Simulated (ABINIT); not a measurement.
# In2S3 (R-3c): a self-consistent loop beyond G0W0, cycle by cycle, part 2 of 2

Aim: iterate the self-energy on In2S3 (R-3c) and follow the gap from cycle to cycle.

ABINIT 10.8.3; PBEsol and many-body steps on it, plane waves. Known limits of the many-body steps: not at the basis limit; mesh may overstate the screening; no spin-orbit coupling; coarse k mesh.

So far. Step 17 (Self-consistent COHSEX, cycle 5): Against the cycle before, the gap moves by −0.059 eV.

## (20) Self-consistent COHSEX, cycle 6

This step: self-consistent COHSEX on PBEsol, plane waves, norm-conserving pseudopotentials.

Contents of run.abi:

```
acell 3*1.0 Angstrom
rprim 
  3.280500000020 1.893997558088 5.856666666700
  -3.280500000020 1.893997558088 5.856666666700
  0.000000000000 -3.787995116177 5.856666666700
ntypat 2
znucl 49 16
natom 10
typat 1 1 1 1 2 2 2 2 2 2
xred 
  0.355000000000 0.355000000000 0.355000000000
  0.145000000000 0.145000000000 0.145000000000
  0.645000000000 0.645000000000 0.645000000000
  0.855000000000 0.855000000000 0.855000000000
  0.560000000000 0.940000000000 0.250000000000
  0.250000000000 0.560000000000 0.940000000000
  0.940000000000 0.250000000000 0.560000000000
  0.440000000000 0.060000000000 0.750000000000
  0.750000000000 0.440000000000 0.060000000000
  0.060000000000 0.750000000000 0.440000000000
pp_dirpath "pseudos"
pseudos "In.upf, S.upf"
ecut 33
ngkpt 2 2 2
nshiftk 1
shiftk 0 0 0
kptopt 1
chksymbreak 0
istwfk *1
occopt 1
irdwfk 1
optdriver 4
nband 149
gwcalctyp 27
ecutsigx 33
symsigma 0
nkptgw 4
kptgw 
  0.0000000000 0.0000000000 0.0000000000
  0.5000000000 0.0000000000 0.0000000000
  0.5000000000 0.5000000000 0.0000000000
  0.5000000000 0.5000000000 0.5000000000
bdgw 
  43 70
  43 70
  43 70
  43 70
ecuteps 3.2
irdscr 1
irdqps 1
rhoqpmix 0.3
indata_prefix "in"
outdata_prefix "out"
tmpdata_prefix "tmp"
```

On the command line:

```sh
OMP_NUM_THREADS=1 mpirun -n 4 abinit run.abi > log
```

It took 4.6 min on 4 MPI ranks of Intel Xeon Platinum 8259CL at 2.50GHz (Skylake/Cascade Lake), shared host; peak memory 5 GiB; 18 min of CPU time.

This step gave:

```
quasiparticle gap on the mesh                         : 2.284 eV
gap of the density functional on the mesh             : 0.6218 eV
k of the valence top                                  : 0.5, 0, 0
k of the conduction bottom                            : 0, 0, 0
least direct quasiparticle gap on the computed points : 2.384 eV
```

Against the cycle before, the gap moves by −0.036 eV.

## (21) Screening, 2×2×2 mesh, 149 bands, screening to 87.1 eV

This step: RPA screening on PBEsol, plane waves, norm-conserving pseudopotentials.

Changes to run.abi since step 20:

```diff
@@ -31,22 +31,15 @@
 irdwfk 1
-optdriver 4
+optdriver 3
 nband 149
+ecuteps 3.2
+inclvkb 2
+awtr 1
+symchi 1
 gwcalctyp 27
-ecutsigx 33
-symsigma 0
-nkptgw 4
-kptgw 
-  0.0000000000 0.0000000000 0.0000000000
-  0.5000000000 0.0000000000 0.0000000000
-  0.5000000000 0.5000000000 0.0000000000
-  0.5000000000 0.5000000000 0.5000000000
-bdgw 
-  43 70
-  43 70
-  43 70
-  43 70
-ecuteps 3.2
-irdscr 1
-irdqps 1
-rhoqpmix 0.3
+nfreqre 1
+nfreqim 0
+mbpt_sciss 1.572 eV
+nqptdm 1
+qptdm 
+  0 0 0
 indata_prefix "in"
```

Wall time 2.5 min (4 MPI ranks); peak memory 3.4 GiB.

This step gave:

- ε∞ with local fields, on this mesh, along the program's q direction: 17.81
- the same without local fields: 18.53
- plasma frequency: 27.53 eV
- plane waves in the screening matrix: 405

This screening uses the functional's bands under a rigid shift, the mean opening of the cycle before.

## (22) Screening, 2×2×2 mesh, 149 bands, screening to 87.1 eV

This step: RPA screening on PBEsol from quasiparticle energies and orbitals, plane waves, norm-conserving pseudopotentials.

Changes to run.abi since step 21:

```diff
@@ -40,6 +40,8 @@
 nfreqim 0
-mbpt_sciss 1.572 eV
-nqptdm 1
+irdqps 1
+nqptdm 3
 qptdm 
-  0 0 0
+  0.5000000000 0.0000000000 0.0000000000
+  0.5000000000 0.5000000000 0.0000000000
+  0.5000000000 0.5000000000 0.5000000000
 indata_prefix "in"
```

Contents of mrgscr.stdin:

```
2
merged
q0_SCR
out_SCR
1
```

On the command line:

```sh
OMP_NUM_THREADS=1 mpirun -n 4 abinit run.abi > log; mrgscr < mrgscr.stdin
```

Wall time 84 s (4 MPI ranks); peak memory 2.9 GiB; 5.6 min of CPU time.

Numbers from this step:

* plasma frequency: 27.53 eV
* plane waves in the screening matrix: 405

This screening reads the quasiparticle levels of the cycle before.

## (23) Self-consistent COHSEX, cycle 7

This step: self-consistent COHSEX on PBEsol, plane waves, norm-conserving pseudopotentials.

Changes to run.abi since step 22:

```diff
@@ -31,14 +31,10 @@
 irdwfk 1
-optdriver 3
+optdriver 4
 nband 149
-ecuteps 3.2
-inclvkb 2
-awtr 1
-symchi 1
 gwcalctyp 27
-nfreqre 1
-nfreqim 0
-irdqps 1
-nqptdm 3
-qptdm 
+ecutsigx 33
+symsigma 0
+nkptgw 4
+kptgw 
+  0.0000000000 0.0000000000 0.0000000000
   0.5000000000 0.0000000000 0.0000000000
@@ -46,2 +42,11 @@
   0.5000000000 0.5000000000 0.5000000000
+bdgw 
+  43 70
+  43 70
+  43 70
+  43 70
+ecuteps 3.2
+irdscr 1
+irdqps 1
+rhoqpmix 0.3
 indata_prefix "in"
```

On the command line:

```sh
OMP_NUM_THREADS=1 mpirun -n 4 abinit run.abi > log
```

Run time: 4.4 min. Hardware: 4 MPI ranks; peak memory 5 GiB; 18 min of CPU time.

This step gave:

```yaml
quasiparticle_gap_on_the_mesh: 2.265 eV
gap_of_the_density_functional_on_the_mesh: 0.6218 eV
k_of_the_valence_top: 0.5, 0, 0
k_of_the_conduction_bottom: 0, 0, 0
least_direct_quasiparticle_gap_on_the_computed_points: 2.364 eV
```

Against the cycle before, the gap moves by −0.019 eV.

## (24) Screening, 2×2×2 mesh, 149 bands, screening to 87.1 eV

This step: RPA screening on PBEsol, plane waves, norm-conserving pseudopotentials.

Changes to run.abi since step 23:

```diff
@@ -31,22 +31,15 @@
 irdwfk 1
-optdriver 4
+optdriver 3
 nband 149
+ecuteps 3.2
+inclvkb 2
+awtr 1
+symchi 1
 gwcalctyp 27
-ecutsigx 33
-symsigma 0
-nkptgw 4
-kptgw 
-  0.0000000000 0.0000000000 0.0000000000
-  0.5000000000 0.0000000000 0.0000000000
-  0.5000000000 0.5000000000 0.0000000000
-  0.5000000000 0.5000000000 0.5000000000
-bdgw 
-  43 70
-  43 70
-  43 70
-  43 70
-ecuteps 3.2
-irdscr 1
-irdqps 1
-rhoqpmix 0.3
+nfreqre 1
+nfreqim 0
+mbpt_sciss 1.555 eV
+nqptdm 1
+qptdm 
+  0 0 0
 indata_prefix "in"
```

It took 2.4 min on 4 MPI ranks; peak memory 3.4 GiB; 9.4 min of CPU time.

Numbers from this step:

```yaml
eps_infinity_with_local_fields_on_this_mesh_along_the_program_s_q_direction: 17.90
the_same_without_local_fields: 18.63
plasma_frequency: 27.53 eV
plane_waves_in_the_screening_matrix: 405
```

This screening uses the functional's bands under a rigid shift, the mean opening of the cycle before.

## (25) Screening, 2×2×2 mesh, 149 bands, screening to 87.1 eV

This step: RPA screening on PBEsol from quasiparticle energies and orbitals, plane waves, norm-conserving pseudopotentials.

Changes to run.abi since step 24:

```diff
@@ -40,6 +40,8 @@
 nfreqim 0
-mbpt_sciss 1.555 eV
-nqptdm 1
+irdqps 1
+nqptdm 3
 qptdm 
-  0 0 0
+  0.5000000000 0.0000000000 0.0000000000
+  0.5000000000 0.5000000000 0.0000000000
+  0.5000000000 0.5000000000 0.5000000000
 indata_prefix "in"
```

mrgscr.stdin is that of step 22.

On the command line:

```sh
OMP_NUM_THREADS=1 mpirun -n 4 abinit run.abi > log; mrgscr < mrgscr.stdin
```

The job ended after 74 s (4 MPI ranks; peak memory 2.9 GiB).

Numbers from this step:

| Property | Result |
| --- | --- |
| plasma frequency | 27.53 eV |
| plane waves in the screening matrix | 405 |

This screening reads the quasiparticle levels of the cycle before.

## (26) Self-consistent COHSEX, cycle 8

This step: self-consistent COHSEX on PBEsol, plane waves, norm-conserving pseudopotentials.

Changes to run.abi since step 25:

```diff
@@ -31,14 +31,10 @@
 irdwfk 1
-optdriver 3
+optdriver 4
 nband 149
-ecuteps 3.2
-inclvkb 2
-awtr 1
-symchi 1
 gwcalctyp 27
-nfreqre 1
-nfreqim 0
-irdqps 1
-nqptdm 3
-qptdm 
+ecutsigx 33
+symsigma 0
+nkptgw 4
+kptgw 
+  0.0000000000 0.0000000000 0.0000000000
   0.5000000000 0.0000000000 0.0000000000
@@ -46,2 +42,11 @@
   0.5000000000 0.5000000000 0.5000000000
+bdgw 
+  43 70
+  43 70
+  43 70
+  43 70
+ecuteps 3.2
+irdscr 1
+irdqps 1
+rhoqpmix 0.3
 indata_prefix "in"
```

On the command line:

```sh
OMP_NUM_THREADS=1 mpirun -n 4 abinit run.abi > log
```

Run time: 4.2 min. Hardware: 4 MPI ranks; peak memory 5 GiB; 17 min of CPU time.

This step gave:

- quasiparticle gap on the mesh: 2.256 eV
- gap of the density functional on the mesh: 0.6218 eV
- k of the valence top: 0.5, 0, 0
- k of the conduction bottom: 0, 0, 0
- least direct quasiparticle gap on the computed points: 2.355 eV

Against the cycle before, the gap moves by −0.009 eV.

## (27) Side by side

Times are wall times on 4 MPI ranks of Intel Xeon Platinum 8259CL at 2.50GHz (Skylake/Cascade Lake), shared host, good to a factor of about two. A run's time includes the screening step that it read.

| run | mesh | bands | screening cutoff (eV) | DFT gap (eV) | gap on the mesh (eV) | direct (eV) | ε∞ used | time |
| --- | --- | --- | --- | --- | --- | --- | --- | --- |
| G0W0 | 2×2×2 | 149 | 87.1 | 0.622 | 1.677 | 1.762 | 41.17 | 5.4 min |
| self-consistent COHSEX, cycle 1 | 2×2×2 | 149 | 87.1 | 0.622 | 2.133 | 2.236 | 41.17 | 10 min |
| self-consistent COHSEX, cycle 2 | 2×2×2 | 149 | 87.1 | 0.622 | 2.468 | 2.572 | 18.80 | 9.6 min |
| self-consistent COHSEX, cycle 3 | 2×2×2 | 149 | 87.1 | 0.622 | 2.452 | 2.555 | 16.99 | 8.6 min |
| self-consistent COHSEX, cycle 4 | 2×2×2 | 149 | 87.1 | 0.622 | 2.379 | 2.481 | 17.04 | 9.1 min |
| self-consistent COHSEX, cycle 5 | 2×2×2 | 149 | 87.1 | 0.622 | 2.320 | 2.421 | 17.37 | 8.8 min |
| self-consistent COHSEX, cycle 6 | 2×2×2 | 149 | 87.1 | 0.622 | 2.284 | 2.384 | 17.64 | 8.7 min |
| self-consistent COHSEX, cycle 7 | 2×2×2 | 149 | 87.1 | 0.622 | 2.265 | 2.364 | 17.81 | 8.3 min |
| self-consistent COHSEX, cycle 8 | 2×2×2 | 149 | 87.1 | 0.622 | 2.256 | 2.355 | 17.90 | 7.8 min |

## (28) Summary of results

```
G0W0                            : 1.677 eV
self-consistent COHSEX, cycle 1 : 2.133 eV
self-consistent COHSEX, cycle 2 : 2.468 eV
self-consistent COHSEX, cycle 3 : 2.452 eV
self-consistent COHSEX, cycle 4 : 2.379 eV
self-consistent COHSEX, cycle 5 : 2.320 eV
self-consistent COHSEX, cycle 6 : 2.284 eV
self-consistent COHSEX, cycle 7 : 2.265 eV
self-consistent COHSEX, cycle 8 : 2.256 eV
known limits                    : not at the basis limit; mesh may overstate the screening; no spin-orbit coupling; coarse k mesh
```

In words: Only the bands that the input lists are updated; the others, empty or deep, keep the functional's energies or take a rigid shift. Self-consistent COHSEX ends at 2.26 eV, +0.58 eV from G0W0, after 8 cycles that took 66 min beside the first screening; the last moved the gap by 0.009 eV. Bands and cutoff are finite, so the gap is not at the basis limit. The miss can reach some tenths of an eV and take either sign; the mesh is an error of its own. A denser mesh or path gives a starting gap of 0.46 eV: the GW mesh misses a band edge, so its gaps are not the fundamental one. The 2×2×2 mesh is coarse for this cell, which bears on the long-range parts of exchange and screening. For the PBEsol start: The RPA ε∞ on this mesh reaches over 25; with a narrow direct gap a coarse mesh can overstate it, and the correction is then too small. In the updated screening the q = 0 part is built from Kohn-Sham bands under a rigid shift, the other q from the quasiparticle levels. The many-body steps are scalar-relativistic: spin-orbit coupling is not in them.

[Paths, hosts, dates, memory and timing lines, banners, echoed tables and standing remarks are left out of the program output.]

[Logs are printed without paths, hosts, clocks, repeated set-up lines and the standing remarks that a program may print on its own settings, such as how far it seeks lower states.]

[Runs of the session that timed out or met a known fault of the program may be left out.]

[Hosts, paths, dates, database ids (printed as entryN), source tags and the programs' standing remarks are cut or masked in the printed files.]

[G0W0 gaps are taken among the corrected bands and points alone; a level outside them can change the order at an edge.]

[Where the unnamed code stands beside ABINIT at settings called matched, ABINIT's density can come from a denser mesh and the files from another edition; pairs whose starting gaps differed by over 0.03 eV were left out, so agreement reads better than it is.]
